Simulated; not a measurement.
# YbS (Fm-3m): phonons and vibrational spectra

How does YbS (Fm-3m) vibrate, and is this structure a minimum?

Main program and level: unnamed code; DFT PBEsol+U, scalar-relativistic, plane waves, PAW.

The database entry behind the starting cell differs from later determinations by our own check (about 0.3 % short), so it need not match the best structure at ambient conditions.

## 1. Starting point

It takes space group Fm-3m (No. 225, cubic). Conventional cell: a = 5.677 Å, b = 5.677 Å, c = 5.677 Å, α = 90.00°, β = 90.00°, γ = 90.00°. Yb has 6 S at 2.84 Å nearest. S has 6 Yb at 2.84 Å nearest. Farther neighbours and most contacts between anions are not listed.

## 2. Bringing the structure to rest

Harmonic phonons are second derivatives at a point where the forces vanish, and they are wanted at zero stress, so atoms and cell are relaxed first.

The input, input.yaml:

```yaml
crystal:
  lattice:
    - [0.0, 2.8385, 2.8385]
    - [2.8385, 0.0, 2.8385]
    - [2.8385, 2.8385, 0.0]
  atoms:
    - { symbol: Yb, position: [0.5, 0.5, 0.5] }
    - { symbol: S, position: [0.0, 0.0, 0.0] }
kpoints:
  mp_grid: { grid: [8, 8, 8] }
hamiltonian:
  xc: pbesol
  hubbard: { sites: [{ species: Yb, l: f, u_eff: 6.0 }] }
scf:
  occupations: { method: gaussian, width: 0.02 }
output:
  forces: true
  stress: true
  eigenvalues: true
  write_density: true
  write_potential: true
  elf: true
  volumetric_format: npy
relax:
  adjacent_minimum: "off"
  f_tol: 0.005
  max_steps: 80
  cell: { stress_tol: 0.05 }
```

Started as:

```bash
$ dft run input.yaml --threads 4 --pin off --max-ram 7168MiB --backend cpu --events-out ev --progress --plain --runs-dir out
```

Numbers of over 12 decimals in the logs are rounded to 6 here.

The log of the run:

```text
Yb: projections on atomic orbitals take those of the free atom [Kr 4d10] 4f14 5s2 5p6 5d0 6s2, of charge +0.00 (hamiltonian.pseudopotentials.projection_atoms); the dataset's partial waves leave at most 1.5e-4 of an orbital's norm unspanned inside its sphere
S: projections on atomic orbitals take those of the free atom [Ne] 3s2 3p4, of charge +0.00 (hamiltonian.pseudopotentials.projection_atoms); the dataset's partial waves leave at most 1.6e-7 of an orbital's norm unspanned inside its sphere
Engine: dft, aarch64-unknown-linux-gnu
Pseudopotentials: kind: paw
Pseudopotential: Yb, paw, valence charge 24, recommended cutoff 420 eV (normal), Yb.paw
Pseudopotential: S, paw, valence charge 6, recommended cutoff 420 eV (normal), S.paw
Functional definition: PBEsol
  exchange = pbesol_x
  correlation = pbesol_c
Crystal: 2 atoms, lattice volume = 45.740 Å³
Basis set: ecut = 420 eV, 893 PW (Γ), exchange–correlation on 54×54×54 points (8 copies of the dense FFT grid, shifted against one another)
Bands: 19, of which v1, the nominal top of the filled ones, is band 15 counted from 1 (14 counted from 0)
Symmetry: 48 space group operations
Space group: Fm-3m (ITA 225), of the structure as read, at distance tolerance 3.6e-5 Å
k-points: 29 of 512
Non-local potential: Yb, projectors of the file, l = 0: 3, l = 1: 2, l = 2: 2, l = 3: 3
Non-local potential: S, projectors of the file, l = 0: 2, l = 1: 2, l = 2: 2
PAW form: soft (Blöchl's): semilocal exchange-correlation on the pseudo side does not see the compensation charge
PAW frozen core: Yb, regenerated for the run's functional, and the local potential with it (the file was generated under x = pbe(κ = 0.804, μ = 0.219515), c = pbe(β = 0.066725))
PAW frozen core: S, regenerated for the run's functional, and the local potential with it (the file was generated under x = pbe(κ = 0.804, μ = 0.219515), c = pbe(β = 0.066725))
PAW one-centre angular grid: Yb, 590 points (default); XC on 64 Gauss nodes
PAW one-centre angular grid: S, 110 points (default); XC on 64 Gauss nodes
Initial density: superposition of atomic densities (chi_scale 0.1, normalization cell)
Initial wavefunctions: pseudopotential atomic-orbital guess
Functional: x = pbesol(κ = 0.804, μ = 0.123457), c = pbesol(β = 0.046)
SCF iter   1: F=—  HF=-14565.696144 eV  |F-HF|=—  |Δ(HF+E_count)|=         —  Δρ=4.83e-2  dr2=1.15e0  ethr=3.10e-3  ⟨swp⟩=5.2  Hψ=2692  notcnv=0
preconditioner: auto → none  [insulator: Δε(μ)=1.706 eV  Ē_g=11.956 eV  σ=0.020 eV  W_gap=1.00  n_scr=14 (ndim 8)  ℏωp=29.1 eV  f_vac=0.000  D(μ)=0.00/eV (n_scr^D=0)  ε∞_Penn≈6.9]
SCF iter   2: F=—  HF=-14565.711960 eV  |F-HF|=—  |Δ(HF+E_count)|=   1.58e-2  Δρ=4.84e-2  dr2=8.00e-1  ethr=3.10e-3  ⟨swp⟩=3.4  Hψ=1485  notcnv=0  defer=1
SCF iter   3: F=—  HF=-14565.457152 eV  |F-HF|=—  |Δ(HF+E_count)|=   2.55e-1  Δρ=2.39e-2  dr2=2.27e-1  ethr=2.67e-3  ⟨swp⟩=2.9  Hψ=1436  notcnv=0
SCF iter   4: F=—  HF=-14565.417280 eV  |F-HF|=—  |Δ(HF+E_count)|=   3.99e-2  Δρ=1.07e-2  dr2=4.62e-2  ethr=7.58e-4  ⟨swp⟩=2.8  Hψ=1142  notcnv=0
SCF iter   5: F=—  HF=-14565.417185 eV  |F-HF|=—  |Δ(HF+E_count)|=   9.59e-5  Δρ=3.10e-3  dr2=3.63e-3  ethr=1.54e-4  ⟨swp⟩=3.0  Hψ=1201  notcnv=0
SCF iter   6: F=—  HF=-14565.416566 eV  |F-HF|=—  |Δ(HF+E_count)|=   6.19e-4  Δρ=1.69e-3  dr2=1.07e-3  ethr=1.21e-5  ⟨swp⟩=1.5  Hψ=814  notcnv=0
SCF iter   7: F=—  HF=-14565.416306 eV  |F-HF|=—  |Δ(HF+E_count)|=   2.60e-4  Δρ=1.57e-4  dr2=7.45e-6  ethr=3.55e-6  ⟨swp⟩=2.1  Hψ=961  notcnv=0
SCF iter   8: F=—  HF=-14565.416302 eV  |F-HF|=—  |Δ(HF+E_count)|=   3.30e-6  Δρ=3.54e-5  dr2=3.86e-7  ethr=2.48e-8  ⟨swp⟩=2.6  Hψ=895  notcnv=0
SCF iter   9: F=-14565.416302 eV  HF=-14565.416302 eV  |F-HF|=8.99e-10  |Δ(HF+E_count)|=   1.15e-7  Δρ=2.25e-6  dr2=7.95e-10  ethr=3.33e-10  ⟨swp⟩=11.8  Hψ=4888  notcnv=0
SCF 1 converged in 9 iterations: F = -14565.416302 eV  dr2 = 7.95e-10
  greatest PAW one-centre occupation: 0.996 electrons in one spin orbital (limit 2), on the Yb atom at site 0 (counted from 0), in its partial waves of l = 0
relax step   1: F+E_penalty+E_count = -14565.41630228 eV  Δ(F+E_penalty+E_count) = +0.000e0 eV  max|allowed force component| = 6.403e-29 eV/Å  Δτ_max = 0.0000 Å  P = -2.414 GPa  Ω = 45.740 Å³  (9 SCF iters, dr2 threshold 1.00e-7 eV, accepted)
Crystal: 2 atoms, lattice volume = 42.901 Å³
Basis set: ecut = 420 eV, 869 PW (Γ), exchange–correlation on 54×54×54 points (8 copies of the dense FFT grid, shifted against one another)
Initial density: handed on by an earlier stage of this run
Initial wavefunctions: those handed on with the density
iter 1 solved again at ethr=9.93e-6 eV; its pass at ethr=3.10e-3 eV (dr2=2.98e-3 eV) is discarded
SCF iter   1: F=—  HF=-14565.428462 eV  |F-HF|=—  |Δ(HF+E_count)|=         —  Δρ=3.75e-3  dr2=2.96e-3  ethr=9.93e-6  ⟨swp⟩=2.0  Hψ=4133  notcnv=0
preconditioner: auto → none  [insulator: Δε(μ)=0.463 eV  Ē_g=11.526 eV  σ=0.020 eV  W_gap=1.00  n_scr=14 (ndim 8)  ℏωp=30.0 eV  f_vac=0.000  D(μ)=0.00/eV (n_scr^D=0)  ε∞_Penn≈7.8]
SCF iter   2: F=—  HF=-14565.429853 eV  |F-HF|=—  |Δ(HF+E_count)|=   1.39e-3  Δρ=3.46e-3  dr2=5.10e-3  ethr=9.88e-6  ⟨swp⟩=3.0  Hψ=1397  notcnv=0
SCF iter   3: F=—  HF=-14565.427486 eV  |F-HF|=—  |Δ(HF+E_count)|=   2.37e-3  Δρ=7.37e-4  dr2=2.75e-4  ethr=9.88e-6  ⟨swp⟩=3.4  Hψ=1492  notcnv=0
SCF iter   4: F=—  HF=-14565.427485 eV  |F-HF|=—  |Δ(HF+E_count)|=   1.07e-6  Δρ=2.33e-4  dr2=2.19e-5  ethr=9.17e-7  ⟨swp⟩=2.0  Hψ=992  notcnv=0
SCF iter   5: F=—  HF=-14565.427478 eV  |F-HF|=—  |Δ(HF+E_count)|=   6.87e-6  Δρ=4.23e-5  dr2=1.01e-6  ethr=7.29e-8  ⟨swp⟩=2.3  Hψ=874  notcnv=0
SCF iter   6: F=-14565.427478 eV  HF=-14565.427478 eV  |F-HF|=4.19e-8  |Δ(HF+E_count)|=   2.89e-7  Δρ=1.35e-5  dr2=4.05e-8  ethr=6.67e-10  ⟨swp⟩=12.2  Hψ=5358  notcnv=0
SCF 2 converged in 6 iterations: F = -14565.427478 eV  dr2 = 4.05e-8
  Residual-converged pass: ⟨swp⟩=1.0  Hψ=668  notcnv=0  max |occ|·‖R‖ = 7.1e-9 eV (tolerance 1.0e-8 eV)  dr2=4.05e-8  dr2_onsite=1.60e-8  max |Δocc| = 1.5e-82
relax step   2: F+E_penalty+E_count = -14565.42747774 eV  Δ(F+E_penalty+E_count) = -1.118e-2 eV  max|allowed force component| = 2.630e-29 eV/Å  Δτ_max = 0.0000 Å  P = +1.489 GPa  Ω = 42.901 Å³  energy of the carried Pulay correction = +1.105e-3 eV  (6 SCF iters, dr2 threshold 2.00e-7 eV, accepted)
Crystal: 2 atoms, lattice volume = 43.942 Å³
iter 1 solved again at ethr=1.31e-6 eV; its pass at ethr=3.10e-3 eV (dr2=3.94e-4 eV) is discarded
SCF iter   1: F=—  HF=-14565.431680 eV  |F-HF|=—  |Δ(HF+E_count)|=         —  Δρ=1.55e-3  dr2=5.45e-4  ethr=1.31e-6  ⟨swp⟩=2.5  Hψ=3765  notcnv=0
preconditioner: auto → none  [insulator: Δε(μ)=0.656 eV  Ē_g=11.517 eV  σ=0.020 eV  W_gap=1.00  n_scr=14 (ndim 8)  ℏωp=29.6 eV  f_vac=0.000  D(μ)=0.00/eV (n_scr^D=0)  ε∞_Penn≈7.6]
SCF iter   2: F=—  HF=-14565.431924 eV  |F-HF|=—  |Δ(HF+E_count)|=   2.45e-4  Δρ=1.44e-3  dr2=8.95e-4  ethr=1.31e-6  ⟨swp⟩=3.0  Hψ=1347  notcnv=0
SCF iter   3: F=—  HF=-14565.431510 eV  |F-HF|=—  |Δ(HF+E_count)|=   4.14e-4  Δρ=2.81e-4  dr2=4.38e-5  ethr=1.31e-6  ⟨swp⟩=2.1  Hψ=1029  notcnv=0
SCF iter   4: F=—  HF=-14565.431503 eV  |F-HF|=—  |Δ(HF+E_count)|=   7.37e-6  Δρ=6.76e-5  dr2=3.04e-6  ethr=1.46e-7  ⟨swp⟩=2.0  Hψ=955  notcnv=0
SCF iter   5: F=-14565.431502 eV  HF=-14565.431502 eV  |F-HF|=3.45e-8  |Δ(HF+E_count)|=   8.77e-7  Δρ=1.43e-5  dr2=4.09e-8  ethr=6.67e-10  ⟨swp⟩=10.3  Hψ=5182  notcnv=0
SCF 3 converged in 5 iterations: F = -14565.431502 eV  dr2 = 4.09e-8
relax step   3: F+E_penalty+E_count = -14565.43150185 eV  Δ(F+E_penalty+E_count) = -4.024e-3 eV  max|allowed force component| = 4.930e-29 eV/Å  Δτ_max = 0.0000 Å  P = -0.091 GPa  Ω = 43.942 Å³  energy of the carried Pulay correction = +6.921e-4 eV  (5 SCF iters, dr2 threshold 2.00e-7 eV, accepted)
[...]
relax step   4: F+E_penalty+E_count = -14565.43154417 eV  Δ(F+E_penalty+E_count) = -4.232e-5 eV  max|allowed force component| = 1.939e-29 eV/Å  Δτ_max = 0.0000 Å  P = -0.002 GPa  Ω = 43.880 Å³  energy of the carried Pulay correction = +7.162e-4 eV  (4 SCF iters, dr2 threshold 2.09e-8 eV, accepted)
Initial wavefunctions: pseudopotential atomic-orbital guess (no wavefunctions were taken with the density)
iter 1 solved again at ethr=8.65e-8 eV; its pass at ethr=3.10e-3 eV (dr2=2.60e-5 eV) is discarded
SCF iter   1: F=—  HF=-14565.430896 eV  |F-HF|=—  |Δ(HF+E_count)|=         —  Δρ=5.14e-5  dr2=2.56e-7  ethr=8.65e-8  ⟨swp⟩=5.1  Hψ=4924  notcnv=0
preconditioner: auto → none  [insulator: Δε(μ)=0.627 eV  Ē_g=11.505 eV  σ=0.020 eV  W_gap=1.00  n_scr=14 (ndim 8)  ℏωp=29.7 eV  f_vac=0.000  D(μ)=0.00/eV (n_scr^D=0)  ε∞_Penn≈7.6]
SCF iter   2: F=—  HF=-14565.430896 eV  |F-HF|=—  |Δ(HF+E_count)|=   6.29e-8  Δρ=8.76e-5  dr2=2.44e-6  ethr=8.54e-10  ⟨swp⟩=3.1  Hψ=1391  notcnv=0
SCF iter   3: F=—  HF=-14565.430896 eV  |F-HF|=—  |Δ(HF+E_count)|=   2.44e-7  Δρ=3.64e-5  dr2=4.47e-7  ethr=8.54e-10  ⟨swp⟩=3.1  Hψ=1196  notcnv=0
SCF iter   4: F=—  HF=-14565.430895 eV  |F-HF|=—  |Δ(HF+E_count)|=   2.92e-7  Δρ=9.06e-6  dr2=2.09e-8  ethr=8.54e-10  ⟨swp⟩=2.3  Hψ=1013  notcnv=0
SCF iter   5: F=—  HF=-14565.430895 eV  |F-HF|=—  |Δ(HF+E_count)|=   1.15e-8  Δρ=1.95e-6  dr2=6.61e-10  ethr=6.97e-11  ⟨swp⟩=2.2  Hψ=1021  notcnv=0
SCF iter   6: F=—  HF=-14565.430895 eV  |F-HF|=—  |Δ(HF+E_count)|=  4.60e-10  Δρ=1.55e-7  dr2=2.78e-12  ethr=1.00e-12  ⟨swp⟩=6.1  Hψ=3710  notcnv=0
SCF iter   7: F=-14565.430895 eV  HF=-14565.430895 eV  |F-HF|=5.46e-12  |Δ(HF+E_count)|=  5.46e-12  Δρ=2.71e-8  dr2=1.39e-13  ethr=1.00e-12  ⟨swp⟩=5.7  Hψ=2577  notcnv=0
SCF 5 converged in 7 iterations: F = -14565.430895 eV  dr2 = 1.39e-13
relax step   5: F+E_penalty+E_count = -14565.43089535 eV  Δ(F+E_penalty+E_count) = +6.488e-4 eV  max|allowed force component| = 2.952e-29 eV/Å  Δτ_max = 0.0000 Å  P = -0.017 GPa  Ω = 43.880 Å³  stress off target by 1.66e-2 GPa  SCF on the basis re-selected at this cell (its energy is not comparable with the rows above)  (7 SCF iters)
basis re-selected at this cell: Δ(F+E_penalty+E_count) = +6.488e-4 eV, ΔP = -0.015 GPa vs the last step (what re-selecting the basis moved, of the pressure what is left beyond the Pulay correction that the steps carried, after the strain that the cell walked since its last selection, with what the two solves' SCF thresholds leave and, on support functions, any second-order correction that the steps lacked; it is no m [...]
SCF converged after 7 iterations
Free energy (F): -14565.430895 eV
Harris-Foulkes:  -14565.430895 eV  (|F-HF|=5.46e-12)
Internal energy: -14565.430895 eV  (E = F + TS)
E sigma→0 (E₀):  -14565.430895 eV
Fermi energy:    11.497371 eV
--- Per-component energies (eV) ---
  E_band       = 51.623008
  E_kinetic    = 463.556774
  E_local      = -6279.874462  (includes V_loc(G=0)·N_el)
  E_nonlocal   = 594.092055
  E_hartree    = 2754.306086
  E_xc         = -259.221810
  E_vxc        = -291.573486  (∫ρ·V_xc dr)
  E_hubbard    = 0.188668  (on-site DFT+U / exact-exchange correction)
  E_vhub       = -41.433062  (the Hubbard potential's part of the band-sum identity)
  E_paw        = -7827.903646  (= ΣΔE_a)
  E_vpaw       = 98.242986  (= ΣTr[D̂ρ^β])
  E_aug_tail   = 0.000004  (compensation charges beyond the density's cutoff)
  E_ewald      = -4011.765708
  E_core_change = 1.191143  (= ΣΔE_core)
  E_smearing   = -0.000000  (= −TS)
  E_closure    = -0.000000  (closes the sum)
  Σ components = -14565.430895   (vs F -14565.430895, Δ=0.00e0)
--- Forces (eV/Å), atoms counted from 1 ---
  atom   1  Yb     0.00000000     0.00000000    -0.00000000
  atom   2  S     -0.00000000     0.00000000     0.00000000
  max |Σ_I F_I| component: 5.88e-29 eV/Å
--- Stress (GPa, compression-positive) ---
       -0.016606       0.000000      -0.000000
       -0.000000      -0.016606      -0.000000
        0.000000      -0.000000      -0.016606
  P = ⅓ Tr σ = -0.0166 GPa (-0.166 kbar)
--- Band table (eV; the first three rows and the last of 29) ---
  k-point 0: bands = [... 11 lower, 10.4241, 11.1843, 11.1843, 11.1843, 13.7117, 14.1577, 14.1577, 14.1577]
  k-point 1: bands = [... 11 lower, 10.4247, 10.8259, 10.9477, 10.9477, 14.0620, 14.4932, 14.4932, 14.7936]
  k-point 2: bands = [... 11 lower, 10.4262, 10.5399, 10.6120, 10.6120, 14.3078, 15.3606, 15.3606, 16.4547]
  k-point 28: bands = [... 11 lower, 10.3701, 10.4006, 10.4086, 10.5014, 15.0561, 15.0561, 16.1257, 18.0832]
Occupation matrices written to <dir>
--- Relaxed structure (4 steps of the walk, 4 accepted, 1 SCFs on fresh bases) ---
  F+E_penalty+E_count = -14565.43089535 eV   max|allowed force component| = 2.952e-29 eV/Å   (the final SCF, on the basis selected at the relaxed cell)
  cell:  # Å, volume = 43.8804 Å³
    - [0, 2.799497, 2.799497]
    - [2.799497, 0, 2.799497]
    - [2.799497, 2.799497, 0]
  atoms:
    - { symbol: Yb, position: [0.5, 0.5, 0.5] }
    - { symbol: S, position: [0, 0, 0] }
```

Elapsed: 3.4 s, on 4 threads of Arm Neoverse V2, shared host; peak memory 0.37 GiB; 11 s of CPU time.

Relaxation path:

| step | energy less that of the first step (eV) | largest force component (eV/Å) | pressure (GPa) | volume (Å³) |
| --- | --- | --- | --- | --- |
| 1 | 0.0000 | 0.0000 | -2.41 | 45.74 |
| 2 | -0.0112 | 0.0000 | 1.49 | 42.90 |
| 3 | -0.0152 | 0.0000 | -0.09 | 43.94 |
| 4 | -0.0152 | 0.0000 | 0.00 | 43.88 |
| 5* | -0.0146 | 0.0000 | -0.02 | 43.88 |

Relaxation steps marked * repeat the geometry before them on a plane-wave basis chosen anew for their cell, so energy and pressure can jump there.

Forces are held to the 48 operations that the run works with; a distortion that breaks them can't arise in this run.

| conventional cell, symmetrised | before | after | change |
| --- | --- | --- | --- |
| a (Å) | 5.677 | 5.599 | -1.4 % |
| b (Å) | 5.677 | 5.599 | -1.4 % |
| c (Å) | 5.677 | 5.599 | -1.4 % |
| volume (Å³/atom) | 22.87 | 21.94 | -4.1 % |

Final coordinates:

```
Yb S
1.0
     0.00000    2.79950    2.79950
     2.79950    0.00000    2.79950
     2.79950    2.79950    0.00000
Yb S
1 1
Cartesian
  2.7995 2.7995 2.7995
  0.0000 0.0000 0.0000
```

This step gave:

```
pressure           : -0.01661 GPa
gap on the k-mesh  : 0.6262 eV
volume per atom    : 21.94 Å³
direct gap on mesh : 1.018 eV
```

Valence density in the ac plane of the conventional cell at fractional y = 0.000, with atoms of Yb and S within 0.2 Å of it. It is the smooth field of the valence electrons, not physical close to the nuclei.

Values in e/Å³, 14 rows by 15 columns, each cell a mean:
```
 1  1  1  0  0  2 10 24 17  4  1  0  0  1  1
 1  1  0  0  0  1  2  5  3  1  0  0  0  1  1
 0  0  0  0  0  0  0  1  0  0  0  0  0  0  0
 0  0  0  0  0  0  0  0  0  0  0  0  0  0  0
 1  1  0  0  0  0  1  1  1  0  0  0  0  0  1
11  4  1  0  0  1  1  1  1  1  0  0  0  2  8
32 12  2  0  0  1  1  0  1  1  1  0  1  5 24
23  9  1  0  0  1  1  1  1  1  0  0  1  4 18
 5  2  0  0  0  0  1  1  1  1  0  0  0  1  4
 1  0  0  0  0  0  0  0  0  0  0  0  0  0  0
 0  0  0  0  0  0  0  0  0  0  0  0  0  0  0
 1  1  0  0  0  0  1  1  1  0  0  0  0  0  1
 1  1  1  0  0  1  5 11  8  2  0  0  0  1  1
 0  1  1  0  0  2 13 33 23  5  1  0  1  1  1
```
Columns run along a (5.6 Å), rows up along c (5.6 Å), edges of the conventional cell, whose origin can differ from the input's. Atoms in or near the plane, at fractional coordinates: Yb at (0.50, 0.00), Yb at (0.00, 0.50), S at (0.00, 0.00), S at (0.50, 0.50).

ELF in the ac plane of the conventional cell at fractional y = 0.000, with atoms of Yb and S within 0.2 Å of it. It is the smooth field of the valence electrons, not physical close to the nuclei.

Ten even steps from '_' (0.06) to '@' (0.84), each cell a mean:
```
--%%@@++..++@@%%@@##::::%%@@==
@@@@@@==__::**%%##==__::##@@@@
%%##**::____..::::____..==##%%
....____..::--==----..____....
==--____--%%@@@@@@%%**..__..==
@@##--__++@@@@##%%@@%%::..**%%
%%@@++..**@@**__--@@%%::--%%@@
@@@@++..**@@##--++@@%%::::##@@
%%**::__++@@@@@@@@@@##....==##
::..____::**##%%%%##==______::
==--::..__..........____..--==
@@@@##--____--====..__..**%%@@
##@@@@++__==%%@@%%**..::%%@@%%
..**@@++..**@@%%%%%%--::@@@@--
```
Columns run along a (5.6 Å), rows up along c (5.6 Å), edges of the conventional cell, whose origin can differ from the input's. Atoms in or near the plane, at fractional coordinates: Yb at (0.50, 0.00), Yb at (0.00, 0.50), S at (0.00, 0.00), S at (0.50, 0.50).

Electrostatic potential energy in the ac plane of the conventional cell at fractional y = 0.000, with atoms of Yb and S within 0.2 Å of it. With pseudopotentials it is smooth inside the atoms' cores, unlike the true potential.

Ten even steps from '0' (-49 eV) to '9' (13 eV), each cell a mean:
```
447985200479853
579997534689985
999999878999999
999999999999999
678999888999986
237998534799852
015897354589730
026997443599730
357999655899864
789999999999998
999999999999999
889998766899998
358996312589974
437985100379844
```
Columns run along a (5.6 Å; values clipped at the 3rd and 97th percentile), rows up along c (5.6 Å), edges of the conventional cell, whose origin can differ from the input's. Atoms in or near the plane, at fractional coordinates: Yb at (0.50, 0.00), Yb at (0.00, 0.50), S at (0.00, 0.00), S at (0.50, 0.50).

In this step the volume went from 22.87 to 21.94 Å³/atom.

## 3. Relaxing to small forces for the phonons

Phonons need a cell at rest on their own settings, so the relaxation is repeated with tight tolerances on forces and stress on the k mesh and occupations of the first response run.

input.yaml, the sections that differ from step 2:

```yaml
crystal:
  lattice:
    - [0.0, 2.7994971509, 2.7994971509]
    - [2.7994971509, 0.0, 2.7994971509]
    - [2.7994971509, 2.7994971509, 0.0]
  atoms:
    - { symbol: Yb, position: [0.5, 0.5, 0.5] }
    - { symbol: S, position: [0.0, 0.0, 0.0] }
scf:
  occupations: { method: fixed }
output:
  forces: true
  stress: true
  eigenvalues: true
relax:
  adjacent_minimum: "off"
  f_tol: 0.001
  max_steps: 60
  cell: { stress_tol: 0.01 }
# kpoints, hamiltonian: as in step 2
```

The log of the run:

```text
[...]
Crystal: 2 atoms, lattice volume = 43.880 Å³
Basis set: ecut = 420 eV, 869 PW (Γ), exchange–correlation on 54×54×54 points (8 copies of the dense FFT grid, shifted against one another)
Bands: 19, of which v1, the nominal top of the filled ones, is band 15 counted from 1 (14 counted from 0)
Symmetry: 48 space group operations
[...]
k-points: 29 of 512
[...]
k-point 28: bands = [... 11 lower, 10.3741, 10.4046, 10.4126, 10.5054, 15.0600, 15.0600, 16.1304, 18.0883]
Occupation matrices written to <dir>
--- Relaxed structure (3 steps of the walk, 3 accepted, 1 SCFs on fresh bases) ---
[...]
cell:  # Å, volume = 43.8686 Å³
    - [0, 2.799247, 2.799247]
    - [2.799247, 0, 2.799247]
    - [2.799247, 2.799247, 0]
  atoms:
    - { symbol: Yb, position: [0.5, 0.5, 0.5] }
    - { symbol: S, position: [0, 0, 0] }
[key lines of the parts left out:]
SCF converged after 5 iterations
Free energy (F): -14565.430900 eV
Fermi energy:    11.188605 eV
P = ⅓ Tr σ = 0.0002 GPa (0.002 kbar)
```

It took 2.6 s on 4 threads; peak memory 0.36 GiB; 8.4 s of CPU time.

Little changed from the start: no atom moved by 0.005 Å and no cell edge by 0.1 %.

Numbers from this step:

| Quantity | Value |
| --- | --- |
| pressure | 2.50e-4 GPa |
| gap on the k-mesh | 0.6248 eV |
| volume per atom | 21.93 Å³ |
| direct gap on mesh | 1.017 eV |

The forces vanish by symmetry and the pressure is 0.000 GPa, within the tolerances set. The cell now holds 21.93 Å³/atom.

(Continued in part 2 of 2.)

[Logs are printed without paths, hosts, clocks, repeated set-up lines and the standing remarks that a program may print on its own settings, such as how far it seeks lower states.]

[Hosts, paths, dates, database ids (printed as entryN), source tags and the programs' standing remarks are cut or masked in the printed files.]
